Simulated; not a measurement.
# From PBE to G0W0: ZrBrN (layers cut from the bulk crystal), part 2 of 2

Wanted: the fundamental gap of ZrBrN (layers cut from the bulk crystal) with a many-body correction, and what it costs.

PBE, then G0W0 on it, plane waves, PAW. Known limits of the many-body steps: not at the basis limit; coarse mesh for a sheet; no spin-orbit coupling.

So far. Step 3 (The PBE band structure): The gap is indirect, with the least direct gap 0.39 eV higher.

## Step 4: G0W0 on the 6×6×1 mesh

G0W0 replaces the xc potential by the self-energy, built once from these orbitals. Only a window of levels is corrected, while the sums run over the empty bands that the input names.

This step: G0W0 on PBE, plane waves, PAW.

input.yaml

```yaml
crystal:
  lattice:
    - [3.6348908642, 1.0e-10, 0.0]
    - [-1.8174454322, 3.1479078283, 0.0]
    - [0.0, 0.0, 36.3]
  atoms:
    - { symbol: Br, position: [0.6076301933, 0.3923698067, 0.4095455104] }
    - { symbol: Zr, position: [0.9409635267, 0.0590364733, 0.4642049077] }
    - { symbol: "N", position: [0.27429686, 0.72570314, 0.4761187423] }
    - { symbol: "N", position: [0.9409635267, 0.0590364733, 0.5238812577] }
    - { symbol: Zr, position: [0.27429686, 0.72570314, 0.5357950923] }
    - { symbol: Br, position: [0.6076301933, 0.3923698067, 0.5904544896] }
  periodic: [true, true, false]
kpoints:
  mp_grid: { grid: [6, 6, 1] }
hamiltonian:
  xc: pbe
scf:
  occupations: { method: fixed }
  convergence: { dr2_threshold: 1.0e-10 }
gw:
  n_empty_bands: 284
  ecut_chi: 45.0
  qp_bands: [v2, c2]
  qp_kpoints: band_edges
  screening: { model: contour_deformation }
```

Command:

```console
dft run input.yaml --threads 4 --pin off --max-ram 17510MiB --backend cpu --events-out ev --progress --plain --runs-dir out
```

Numbers of over 12 decimals in the logs are rounded to 6 here.

Output:

```text
[...]
Crystal: 6 atoms, lattice volume = 415.356 Å³
Basis set: ecut = 420 eV, 7993 PW (Γ)
Bands: 30, of which v1, the nominal top of the filled ones, is band 24 counted from 1 (23 counted from 0)
Symmetry: 12 space group operations
[...]
k-points: 7 of 36
[...]
SCF iter   1: F=—  HF=-14711.938189 eV  |F-HF|=—  |Δ(HF+E_count)|=         —  Δρ=1.58e-3  dr2=9.42e-3  ethr=1.77e-3  ⟨swp⟩=7.3  Hψ=1163  notcnv=0  defer=27
[...]
SCF iter   9: F=-14711.943818 eV  HF=-14711.943818 eV  |F-HF|=1.98e-10  |Δ(HF+E_count)|=  6.53e-10  Δρ=1.17e-7  dr2=6.05e-11  ethr=1.00e-12  ⟨swp⟩=20.7  Hψ=1267  notcnv=0
SCF 1 converged in 9 iterations: F = -14711.943818 eV  dr2 = 6.05e-11
[...]
G₀W₀ screening: q 1/7
[... further progress lines ...]
SCF converged after 9 iterations
Free energy (F): -14711.943818 eV
[...]
Internal energy: -14711.943818 eV  (E = F + TS)
E sigma→0 (E₀):  -14711.943818 eV
Fermi energy:    -6.302484 eV
[...]
--- Band table (eV; the first three rows and the last of 7) ---
  k-point 0: bands = [... 20 lower, -6.8898, -6.7750, -6.7750, -6.3025, -3.5773, -3.5773, -2.8939, -2.5287, ... 2 higher]
  k-point 1: bands = [... 20 lower, -7.7303, -7.2479, -6.9903, -6.4274, -3.3890, -3.2845, -2.7623, -2.3378, ... 2 higher]
  k-point 2: bands = [... 20 lower, -7.8170, -7.7349, -7.3518, -6.9258, -3.1047, -2.8058, -2.3855, -2.0416, ... 2 higher]
  k-point 6: bands = [... 20 lower, -8.4932, -7.7453, -7.7453, -6.6577, -4.6085, -3.5021, -1.8593, -1.8593, ... 2 higher]
--- G₀W₀: contour deformation, 6 samples at zero and on the imaginary axis and 2 off it, 36 q-points, 284 empty bands' worth ---
  eigenvalues of the whole cell's RPA ε∞ on this k-mesh (on a slab, of 1 + 4πα/V) = 1.2107, 2.4890, 2.4890; static W/v taken at q = 0 is 0.562164
  gw.qp_kpoints: band_edges: 7 of 7 stored k-points solved, in 1 pass; an edge of the gap read off the rows below is read off those points alone
    ik  band        ε_KS         Σx   Σc(E_QP)       V_xc       Z   E_QP_lin       E_QP  E_QP is
     0    23     -6.7750   -20.3344     2.6479   -17.0197  0.7774    -7.4497    -7.4417  root
     0    24     -6.3025   -20.1686     2.7260   -17.3932  0.7664    -6.3519    -6.3519  root
     0    25     -3.5773   -10.5524    -4.7078   -16.5319  0.7782    -2.2737    -2.3057  root
     0    26     -3.5773   -10.5524    -4.7078   -16.5319  0.7782    -2.2737    -2.3057  root
     1    23     -6.9903   -20.1350     2.6557   -16.8306  0.7744    -7.6466    -7.6389  root
     1    24     -6.4274   -20.2344     2.6494   -17.4341  0.7674    -6.5787    -6.5783  root
     1    25     -3.3890   -11.0354    -4.5850   -16.8920  0.7764    -2.0847    -2.1174  root
     1    26     -3.2845   -10.8938    -4.3279   -16.4690  0.7787    -2.0070    -2.0372  root
     2    23     -7.3518   -20.2024     2.8101   -16.9032  0.7660    -7.8453    -7.8409  root
     2    24     -6.9258   -20.3228     2.8701   -17.2652  0.7624    -7.1138    -7.1132  root
     2    25     -3.1047   -11.3464    -4.6159   -17.2654  0.7726    -1.7640    -1.8015  root
     2    26     -2.8058   -11.1362    -4.2856   -16.6985  0.7732    -1.4934    -1.5291  root
     3    23     -7.2539   -21.3449     3.1526   -18.2688  0.7546    -7.1775    -7.1774  root
     3    24     -7.1165   -20.7190     3.0700   -17.5557  0.7567    -7.2099    -7.2098  root
     3    25     -3.1207   -10.6205    -4.0594   -15.8634  0.7794    -1.9094    -1.9373  root
     3    26     -2.9332   -11.3036    -4.8453   -17.4864  0.7675    -1.5504    -1.5956  root
     4    23     -7.4473   -19.9266     2.8040   -16.4574  0.7683    -8.1213    -8.1125  root
     4    24     -6.7276   -20.4028     2.8065   -17.3726  0.7652    -6.9521    -6.9513  root
     4    25     -3.3807   -10.9970    -4.4540   -16.7282  0.7773    -2.0708    -2.1036  root
     4    26     -2.7703   -11.4527    -4.3565   -17.0981  0.7708    -1.4445    -1.4814  root
     5    23     -7.3749   -20.5879     3.0549   -17.4012  0.7553    -7.5071    -7.5068  root
     5    24     -6.9438   -21.1379     3.0743   -18.0440  0.7592    -6.9634    -6.9634  root
     5    25     -3.8991   -11.0979    -3.9741   -16.2941  0.7828    -2.6509    -2.6770  root
     5    26     -2.9448   -10.8040    -4.5484   -16.6034  0.7740    -1.6606    -1.6939  root
     6    23     -7.7453   -20.3636     3.1648   -16.9004  0.7516    -8.0455    -8.0437  root
     6    24     -6.6577   -21.5266     3.1472   -18.4660  0.7604    -6.5712    -6.5710  root
     6    25     -4.6085   -11.3088    -3.5920   -16.0488  0.7896    -3.4407    -3.4605  root
     6    26     -3.5021   -10.4895    -4.4579   -16.1467  0.7821    -2.2751    -2.3028  root
```

It took 92 s on 4 threads of Arm Neoverse V1, shared host; peak memory 1.9 GiB.

Numbers from this step:

| Property | Result |
| --- | --- |
| bands summed | 308 |
| plane waves in the screening matrix | 237 |
| q-points in the mesh | 36 |
| G0W0 gap on the mesh | 2.891 eV |
| k of the valence top | 0, 0, 0 |
| k of the conduction bottom | 0.3333, 0.3333, 0 |
| starting gap on the mesh | 1.694 eV |
| Z at the valence top | 0.7664 |
| Z at the conduction bottom | 0.7896 |
| least direct G0W0 gap on the computed points | 3.110 eV |

The gap on the mesh goes from 1.69 eV to 2.89 eV, a correction of +1.20 eV. Between the two edge states, bare exchange in place of the xc potential would open the gap by 7.52 eV, and correlation takes back 6.32 eV. The start differs from the 1.66 eV found before because this mesh misses an edge.

Limits: finite bands, cutoff and mesh; coarse mesh for a sheet; no spin-orbit coupling. v1 is the top filled band, c1 the lowest empty one. Levels before and after the correction, in eV, zero at the valence-band top of each column:

```csv
,conduction bottom,valence top
Kohn-Sham,1.69,0.00
G0W0,2.89,0.00
```

```csv
,level,occupation,energy (eV)
Kohn-Sham,Γ v2,2,-0.472
Kohn-Sham,Γ v1,2,0.000
Kohn-Sham,Γ c1-c2,0,2.725
Kohn-Sham,(0.333 0.333 0) v2,2,-1.443
Kohn-Sham,(0.333 0.333 0) v1,2,-0.355
Kohn-Sham,(0.333 0.333 0) c1,0,1.694
Kohn-Sham,(0.333 0.333 0) c2,0,2.800
G0W0,Γ v2,2,-1.090
G0W0,Γ v1,2,0.000
G0W0,Γ c1-c2,0,4.046
G0W0,(0.333 0.333 0) v2,2,-1.692
G0W0,(0.333 0.333 0) v1,2,-0.219
G0W0,(0.333 0.333 0) c1,0,2.891
G0W0,(0.333 0.333 0) c2,0,4.049
```

The parts of the quasiparticle energy at the two band edges (eV; QP = start + Σx + Σc − Vxc):

```csv
run,edge,start,Σx,Σc,Vxc,Z,QP
G0W0,valence top,-6.30,-20.17,2.73,-17.39,0.77,-6.35
G0W0,conduction bottom,-4.61,-11.31,-3.59,-16.05,0.79,-3.46
```

The mesh misses an edge: the PBE gap is 1.69 eV on it and 1.66 eV over path and its own mesh together. Taking the shift of +1.20 eV as rigid gives 2.86 eV for the zone.

## Step 5: What spin-orbit coupling does to the gap

The many-body steps leave out spin-orbit coupling, so its effect is taken from a two-component run, with twice the bands.

This step: DFT, PBE with spin-orbit coupling, plane waves, PAW.

input.yaml, the sections that differ from step 4:

```yaml
kpoints:
  mp_grid: { grid: [6, 6, 1] }
  band_path:
    path:
      - [0.0, 0.0, 0.0]
      - [0.5, 0.0, 0.0]
      - [0.3333333333, 0.3333333333, 0.0]
      - [0.0333333333, 0.0333333333, 0.0]
    npoints: 1
scf:
  occupations: { method: fixed }
  n_extra_bands: 12
magnetization:
  noncollinear: true
  spin_orbit: true
output:
  eigenvalues: true
  forces: true
  stress: true
  write_density: true
  write_potential: true
  elf: true
  volumetric_format: npy
# crystal, hamiltonian: as in step 4
# gw: removed
```

Output:

```text
[...]
non-collinear run that drives no moment, with spin-orbit: no starting moment large enough to seed its density (crystal.atoms[].spin), no starting occupations that ask for one, no magnetisation constraint and no magnetic field, so the semilocal B_xc is pinned to zero
Crystal: 6 atoms, lattice volume = 415.356 Å³
Basis set: ecut = 420 eV, 7993 PW (Γ), exchange–correlation on 50×50×486 points (8 copies of the dense FFT grid, shifted against one another)
Bands: 60, of which v1, the nominal top of the filled ones, is band 48 counted from 1 (47 counted from 0)
Symmetry: 12 space group operations + 12 with time reversal
[...]
k-points: 7 of 36
Projection manifold: j_resolved (fully-relativistic pseudo-atomic orbitals)
[...]
SCF iter   1: F=—  HF=-14721.841493 eV  |F-HF|=—  |Δ(HF+E_count)|=         —  Δρ=6.99e-2  dr2=3.09e1  dr2_m=0.00e0 (ungated)  ethr=3.10e-3  |M|=0.00e0 ∫|m|=0.00e0 μB  |m|>n=0.0e0 m-floor=0.0e0 τ_xc=0.0e0  β_m=0.30  ⟨swp⟩=7.9  Hψ=1311  notcnv=0  defer=56
[...]
spin=Noncollinear: Resta preconditioning applied to the charge; magnetization (m_x, m_y, m_z) channels mix plain (no charge-response kernel on spin).
SCF iter   2: F=—  HF=-14714.596814 eV  |F-HF|=—  |Δ(HF+E_count)|=    7.24e0  Δρ=1.76e-2  dr2=1.25e0  dr2_m=0.00e0 (ungated)  ethr=3.10e-3  |M|=0.00e0 ∫|m|=0.00e0 μB  |m|>n=0.0e0 m-floor=0.0e0 τ_xc=0.0e0  β_m=0.32  ⟨swp⟩=5.3  Hψ=605  notcnv=0  defer=56
[...]
SCF iter   9: F=-14714.370535 eV  HF=-14714.370535 eV  |F-HF|=3.62e-9  |Δ(HF+E_count)|=   3.79e-7  Δρ=2.46e-6  dr2=2.07e-8  dr2_m=0.00e0 (ungated)  ethr=2.08e-10  |M|=0.00e0 ∫|m|=0.00e0 μB  |m|>n=0.0e0 m-floor=0.0e0 τ_xc=0.0e0  ⟨swp⟩=33.3  Hψ=2952  notcnv=0
SCF 1 converged in 9 iterations: F = -14714.370535 eV  dr2 = 2.07e-8
[...]
SCF converged after 9 iterations
Magnetization: |M| = 0.0000 μB,  M = (+0.0000, +0.0000, +0.0000) μB
Absolute magnetization: 0.0000 μB (∫|m|)
  site 0: m = (+0.0000, +0.0000, +0.0000) μB, |m| = 0.0000 μB  (R = 1.19 Å)
  site 1: m = (+0.0000, +0.0000, +0.0000) μB, |m| = 0.0000 μB  (R = 0.88 Å)
  site 2: m = (+0.0000, +0.0000, +0.0000) μB, |m| = 0.0000 μB  (R = 0.88 Å)
  site 3: m = (+0.0000, +0.0000, +0.0000) μB, |m| = 0.0000 μB  (R = 0.88 Å)
  site 4: m = (+0.0000, +0.0000, +0.0000) μB, |m| = 0.0000 μB  (R = 0.88 Å)
  site 5: m = (+0.0000, +0.0000, +0.0000) μB, |m| = 0.0000 μB  (R = 1.19 Å)
Free energy (F): -14714.370535 eV
[...]
Internal energy: -14714.370535 eV  (E = F + TS)
E sigma→0 (E₀):  -14714.370535 eV
Fermi energy:    -6.281416 eV
[...]
--- Forces (eV/Å), atoms counted from 1 ---
  atom   1  Br    -0.00000000     0.00000000    -0.12571176
  atom   2  Zr    -0.00000000     0.00000000    -0.07339003
  atom   3  N      0.00000000    -0.00000000    -0.02025383
  atom   4  N     -0.00000000     0.00000000     0.02025383
  atom   5  Zr     0.00000000    -0.00000000     0.07339003
  atom   6  Br     0.00000000    -0.00000000     0.12571176
  max |Σ_I F_I| component: 2.78e-17 eV/Å
--- 2D stress c σ (N/m, compression-positive) ---
        2.400275       0.000000       0.000000
        0.000000       2.400275       0.000000
        0.000000       0.000000       0.000000
  P = ½ c Tr σ = 2.4003 N/m
--- Band table (eV; the first three rows and the last of 7) ---
  k-point 0: bands = [... 44 lower, -6.5908, -6.5908, -6.2814, -6.2814, -3.5836, -3.5836, -3.5599, -3.5599, ... 8 higher]
  k-point 1: bands = [... 44 lower, -6.9729, -6.9729, -6.4049, -6.4049, -3.3837, -3.3837, -3.2792, -3.2792, ... 8 higher]
  k-point 2: bands = [... 44 lower, -7.3421, -7.3421, -6.9027, -6.9027, -3.1009, -3.1009, -2.7997, -2.7997, ... 8 higher]
  k-point 6: bands = [... 44 lower, -7.6816, -7.6816, -6.6518, -6.6518, -4.6040, -4.6040, -3.4946, -3.4946, ... 8 higher]
```

Wall time 23 s (4 threads); peak memory 1.9 GiB.

Numbers from this step:

| Item | Value |
| --- | --- |
| gap | 1.640 eV |
| valence top at | k = (0.033, 0.033, 0.000) |
| conduction bottom at | K |
| least direct gap | 2.048 eV |
| cell height | 36.3 Å |
| thickness between outer atoms | 6.567 Å |
| ionisation potential (top face) | 6.244 eV |
| electron affinity (top face) | 4.604 eV |

The gap stands −0.02 eV against PBE.

With spin-orbit coupling the PBE gap goes from 1.660 eV to 1.640 eV, a change of −0.020 eV, read at the same corners and edge points and on the mesh. Added to the G0W0 gap, 2.857 eV (2.891 eV on the mesh, less 0.034 eV for edges off it), it gives 2.838 eV.

## Step 6: Results

* PBE gap: 1.66 eV, indirect
* G0W0 gap on the mesh: 2.89 eV, from k = Γ to k = (0.333, 0.333, 0.000)
* G0W0 gap over the zone (rigid shift): 2.86 eV
* with the spin-orbit change: 2.84 eV
* GW settings: 6×6×1 mesh, 284 empty bands, screening to 45 eV
* known limits: not at the basis limit; coarse mesh for a sheet

What this shows: G0W0 changes the gap by +1.20 eV, from 1.69 eV to 2.89 eV on the mesh: the valence edge shifts by −0.05 eV and the conduction edge by +1.15 eV on the run's own scale; in a sheet such absolute shifts are far from their band limit. Z is 0.77 and 0.79 at the edges, as usual for well-defined quasiparticles. The GW step took 92 s, about 18 times the 5.1 s of the PBE step. The run is at finite bands, cutoff and mesh; with a second rung (141 bands and 25 eV gave 3.07 eV, 308 bands and 45 eV 2.89 eV), a line in one over the bands estimates the limit at 2.74 eV on this mesh. The mesh in the plane is coarse for a sheet; gap and any exciton binding can still move on denser ones.

[Paths, hosts, dates, memory and timing lines, banners, echoed tables and standing remarks are left out of the program output.]

[Logs are printed without paths, hosts, clocks, repeated set-up lines and the standing remarks that a program may print on its own settings, such as how far it seeks lower states.]

[Runs of the session that timed out or met a known fault of the program may be left out.]

[Cells called generated may have been cut or substituted from an entry of the Crystallography Open Database or the Materials Project.]

[Hosts, paths, dates, database ids (printed as entryN), source tags and the programs' standing remarks are cut or masked in the printed files.]
